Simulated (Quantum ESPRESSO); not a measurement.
# Bands by layer and vacuum level of the (110) face of CsCl-type AlCo (16-atom slab)

Wanted: the bands by layer, the work function or ionisation potential, and valence spectra of the (110) face of CsCl-type AlCo (16-atom slab).

Program: Quantum ESPRESSO 7.5. Level of theory: DFT, PBEsol, plane waves, ultrasoft GBRV pseudopotentials, scalar-relativistic. Results are calculated unless marked as measured.

### 1. The structure

The cell holds 16 atoms: 8 Al and 8 Co. Cell: a = 2.819 Å, b = 3.987 Å, c = 29.955 Å, α = 90.0°, β = 90.0°, γ = 90.0°. It derives from AlCo. How the cell was made: stoichiometric; both faces alike; atoms in the cell: 16. Regions: L1, 2 atoms (1 Co and 1 Al); L2, 2 atoms (1 Co and 1 Al); L3, 2 atoms (1 Co and 1 Al); mid, 4 atoms (2 Al and 2 Co); rest, 6 atoms (3 Al and 3 Co). Vacuum lies along c.

### 2. Relaxation

Levels and vacuum steps follow bond lengths, so the atoms are relaxed first. 4 atoms are held to stand for the bulk.

The input, relax.in:

```
&control
  calculation = 'relax'
  prefix = 'pes'
  outdir = './tmp'
  pseudo_dir = './pp'
  tprnfor = .true.
  nstep = 45
  forc_conv_thr = 0.00117
/
&system
  ibrav = 0
  nat = 16
  ntyp = 2
  ecutwfc = 40.0
  ecutrho = 200.0
  occupations = 'smearing'
  nbnd = 97
  smearing = 'fd'
  degauss = 0.00367
  nspin = 2
  starting_magnetization(2) = 0.118
/
&electrons
  conv_thr = 9.6e-08
  mixing_beta = 0.3
  electron_maxstep = 120
  mixing_mode = 'local-TF'
/
&ions
/
ATOMIC_SPECIES
Al 26.9815 al_pbesol_v1.uspp.F.UPF
Co 58.9332 co_pbesol_v1.2.uspp.F.UPF
CELL_PARAMETERS angstrom
 2.819403210 0.000000000 0.000000000
 0.000000000 3.987238257 0.000000000
 0.000000000 0.000000000 29.955333901
ATOMIC_POSITIONS crystal
Al 1.000000000 0.000000000 0.732935709
Co 0.500000000 0.500000000 0.732935709
Al 1.000000000 0.500000000 0.666382650
Co 0.500000000 0.000000000 0.666382650
Al 1.000000000 0.000000000 0.599829590
Co 0.500000000 0.500000000 0.599829590
Al 1.000000000 0.500000000 0.533276530 0 0 0
Co 0.500000000 0.000000000 0.533276530 0 0 0
Al 1.000000000 0.000000000 0.466723470 0 0 0
Co 0.500000000 0.500000000 0.466723470 0 0 0
Al 1.000000000 0.500000000 0.400170410
Co 0.500000000 0.000000000 0.400170410
Al 1.000000000 0.000000000 0.333617350
Co 0.500000000 0.500000000 0.333617350
Al 1.000000000 0.500000000 0.267064291
Co 0.500000000 0.000000000 0.267064291
K_POINTS automatic
10 8 1 0 0 0
```

On the command line:

```bash
> OMP_NUM_THREADS=1 mpirun -n 4 pw.x -nk 4 -in relax.in > relax.out
```

Output:

```text
Program PWSCF v.7.5 starts

     This program is part of the open-source Quantum ESPRESSO suite
     for quantum simulation of materials; please cite
         "P. Giannozzi et al., J. Phys.:Condens. Matter 21 395502 (2009);
         "P. Giannozzi et al., J. Phys.:Condens. Matter 29 465901 (2017);
         "P. Giannozzi et al., J. Chem. Phys. 152 154105 (2020);
          URL
     in publications or presentations arising from this work. More details at

     Parallel version (MPI & OpenMP), running on       4 processor cores
     Number of MPI processes:                 4
     Threads/MPI process:                     1

     MPI processes distributed on     1 nodes
     27900 MiB available memory on the printing compute node when the environment starts

     Current dimensions of program PWSCF are:
     Max number of different atomic species (ntypx) = 10
     Max number of k-points (npk) =  40000
     Max angular momentum in pseudopotentials (lmaxx) =  4
     Message from routine setup:
     using ibrav=0 with symmetry is DISCOURAGED, use correct ibrav instead

     K-points division:     npool     =       4
     Subspace diagonalization in iterative solution of the eigenvalue problem:
     a serial algorithm will be used

     G-vector sticks info
     --------------------
     sticks:   dense  smooth     PW     G-vecs:    dense   smooth      PW
     Sum         627     515    155               108293    77781   13369

     Using Slab Decomposition

     bravais-lattice index     =            0
     lattice parameter (alat)  =       5.3279  a.u.
     unit-cell volume          =    2272.4804 (a.u.)^3
     number of atoms/cell      =           16
     number of atomic types    =            2
     number of electrons       =       160.00
     number of Kohn-Sham states=           97
     kinetic-energy cutoff     =      40.0000  Ry
     charge density cutoff     =     200.0000  Ry
     scf convergence threshold =      9.6E-08
     mixing beta               =       0.3000
     number of iterations used =            8  local-TF  mixing
     energy convergence thresh.=      1.0E-04
     force convergence thresh. =      1.2E-03
     Exchange-correlation= SLA  PW   PSX  PSC
                           (   1   4  10   8   0   0   0)
     nstep                     =           45

     celldm(1)=   5.327900  celldm(2)=   0.000000  celldm(3)=   0.000000
     celldm(4)=   0.000000  celldm(5)=   0.000000  celldm(6)=   0.000000

     crystal axes: (cart. coord. in units of alat)
               a(1) = (   1.000000   0.000000   0.000000 )
               a(2) = (   0.000000   1.414214   0.000000 )
               a(3) = (   0.000000   0.000000  10.624707 )

     reciprocal axes: (cart. coord. in units 2 pi/alat)
[...]
Check: negative core charge=   -0.000017

[...]
Generating pointlists ...

[...]
per-process dynamical memory:   389.0 Mb

     Self-consistent Calculation

[...]
c_bands:  1 eigenvalues not converged
[...]
total energy              =   -2439.93889707 Ry
[...]
iteration # 24     ecut=    40.00 Ry     beta= 0.30
     Davidson diagonalization with overlap
     ethr =  6.84E-11,  avg # of iterations =  5.2

[...]
total cpu time spent up to now is     2002.8 secs

     total energy              =   -2439.93890460 Ry
     estimated scf accuracy    <       0.00000011 Ry

     total magnetization       =     0.08 Bohr mag/cell
     absolute magnetization    =     0.11 Bohr mag/cell

     iteration # 25     ecut=    40.00 Ry     beta= 0.30
     Davidson diagonalization with overlap
     ethr =  6.59E-11,  avg # of iterations =  4.6

     negative rho (up, down):  8.655E-05 8.723E-05

     Magnetic moment per site  (integrated on atomic sphere of radius R)
[...]
atom  15 (R=0.357)  charge=  1.1458  magn= -0.0007
     atom  16 (R=0.357)  charge= 15.5579  magn=  0.0266

     total cpu time spent up to now is     2051.0 secs

     End of self-consistent calculation

 ------ SPIN UP ------------

[...]
2.5590   2.6492   2.7113   2.9044   2.9094  
[... cut ...]
424   0.3933
[...]
k = 0.3000-0.3536 0.0000 (  9666 PWs)   bands (ev):

[...]
k = 0.4000 0.1768 0.0000 (  9682 PWs)   bands (ev):

[...]
k = 0.4000 0.2652 0.0000 (  9647 PWs)   bands (ev):

[...]
k = 0.4000-0.3536 0.0000 (  9688 PWs)   bands (ev):

[...]
k =-0.5000 0.1768 0.0000 (  9652 PWs)   bands (ev):

[...]
k =-0.5000 0.2652 0.0000 (  9670 PWs)   bands (ev):

[...]
9.5231

          k =-0.5000-0.3536 0.0000 (  9688 PWs)   bands (ev):

[...]
5.3873   5.3873   5.5936   5.5936   5.8402   5.8402   5.9209   5.9209
     8.2548   8.2548   8.6922   8.6922   8.7607   8.7607   9.4323   9.4323
     9.6979

     the Fermi energy is     5.4959 ev

!    total energy              =   -2439.93890661 Ry
     estimated scf accuracy    <       0.00000004 Ry
     smearing contrib. (-TS)   =      -0.00522975 Ry
     internal energy E=F+TS    =   -2439.93367685 Ry

     The total energy is F=E-TS. E is the sum of the following terms:
     one-electron contribution =  -18459.25135904 Ry
     hartree contribution      =    9264.61604603 Ry
     xc contribution           =    -294.05991737 Ry
     ewald contribution        =    7048.76155353 Ry

     total magnetization       =     0.07 Bohr mag/cell
     absolute magnetization    =     0.09 Bohr mag/cell

     convergence has been achieved in  25 iterations

     negative rho (up, down):  8.655E-05 8.723E-05

     Forces acting on atoms (cartesian axes, Ry/au):

[...]
atom   13 type  1   force =     0.00000000    0.00000000   -0.01129060
     atom   14 type  2   force =     0.00000000    0.00000000    0.01
```

Elapsed: 52 min, on 4 MPI ranks of Arm Neoverse V1, shared host.

The run was cut off at its time limit.

(Part 1 of 6 ends here.)

[Logs are printed without paths, hosts, clocks, repeated set-up lines and the standing remarks that a program may print on its own settings, such as how far it seeks lower states.]

[Hosts, paths, dates, database ids (printed as entryN), source tags and the programs' standing remarks are cut or masked in the printed files.]

[Maps of the electrostatic potential energy from the unnamed code leave out the sawtooth potential of an applied field or a dipole correction, so their vacuum need not be flat; work functions include it.]
